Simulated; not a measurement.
# AlP (F-43m): ε∞ against volume, fitted and tested on a withheld row

The database entry behind the starting cell differs from later determinations by our own check (0.1 to 0.3 % short, probably kX units), so it need not match the best structure at ambient conditions.

System: AlP (F-43m), 1 Al and 1 P in the cell. From the study “Phonons of AlP (F-43m) against volume”.

Method: DFT PBE, scalar-relativistic, plane waves, PAW; PAW set soft_1. Settings shared by all rows: cutoff 420 eV. Only the zone centre was solved, so an instability at another wavevector cannot show here.

Each row is one cell with its response, relaxed at fixed volume as far as symmetry leaves anything free; energies are extrapolated to zero smearing, and E0 is that at rest; shape and atoms are relaxed in each cell where symmetry leaves them free.

Computed values, one withheld:

```
volume (Å³/atom)      ε∞
           18.79       ?
          19.208  8.0375
          19.625  8.0456
          20.043  8.0620
          20.461  8.0866
          20.669  8.1019
          20.878  8.1192
          21.296  8.1602
          21.713  8.2094
          22.131  8.2669
```

Q: What ε∞ should the row at volume = 18.79 Å³/atom hold? Fit a suitable law to the other rows.

**Law.** No simple law fixes how ε∞ follows the volume; over a few percent its logarithm is smooth, so a cubic in u = ln(V/20.669) is fitted. In symbols, ln ε∞ = c0 + c1 u + c2 u² + c3 u³.

**Fit.** Least squares on 9 rows gives c0 = 2.09209, c1 = 0.199906, c2 = 1.32321 and c3 = 1.15445.

```
volume (Å³/atom)   ln ε∞  computed      fit  computed − fit
          19.208  2.0841    8.0375  8.03729         0.00021
          19.625  2.0851    8.0456  8.04558         0.00002
          20.043  2.0872    8.0620  8.06199         0.00001
          20.461  2.0902    8.0866  8.08655         0.00005
          20.669  2.0921    8.1019  8.10183         0.00007
          20.878  2.0942    8.1192  8.11924        -0.00004
          21.296  2.0993    8.1602  8.16026        -0.00006
          21.713  2.1053    8.2094  8.20950        -0.00010
          22.131  2.1123    8.2669  8.26725        -0.00035
```

At u = 0 the slope d ln ε∞ / d ln V is 0.2, so ε∞ rises as the cell expands.

**Prediction.** At volume = 18.79 Å³/atom, the fit gives ln ε∞ = 2.0841, so the law predicts 8.03701. The computed value is 8.0378, 0.00079 above the prediction (under 0.1 % of it). The row lies beyond the fitted rows, so this is an extrapolation.

Measured cost of this study's runs, whether or not they are used above (PBE, AlP, 2 atoms, cutoff 420 eV), all on 4 threads of AMD EPYC 7B13 (Zen 3), shared host:

| run | k-mesh | runs | wall time |
| --- | --- | --- | --- |
| cell relaxation | 8×8×8 | 1 | 1.5 s |
| cell relaxation | 12×12×12 | 1 | 1.4 s |
| DFPT phonons and Raman tensors | 12×12×12 | 1 | 36 s |
| SCF | 12×12×12 | 9 | 0.59 to 0.66 s each |
| DFPT phonons | 12×12×12 | 9 | 12 to 14 s each |

[Logs are printed without paths, hosts, clocks, repeated set-up lines and the standing remarks that a program may print on its own settings, such as how far it seeks lower states.]

[Hosts, paths, dates, database ids (printed as entryN), source tags and the programs' standing remarks are cut or masked in the printed files.]
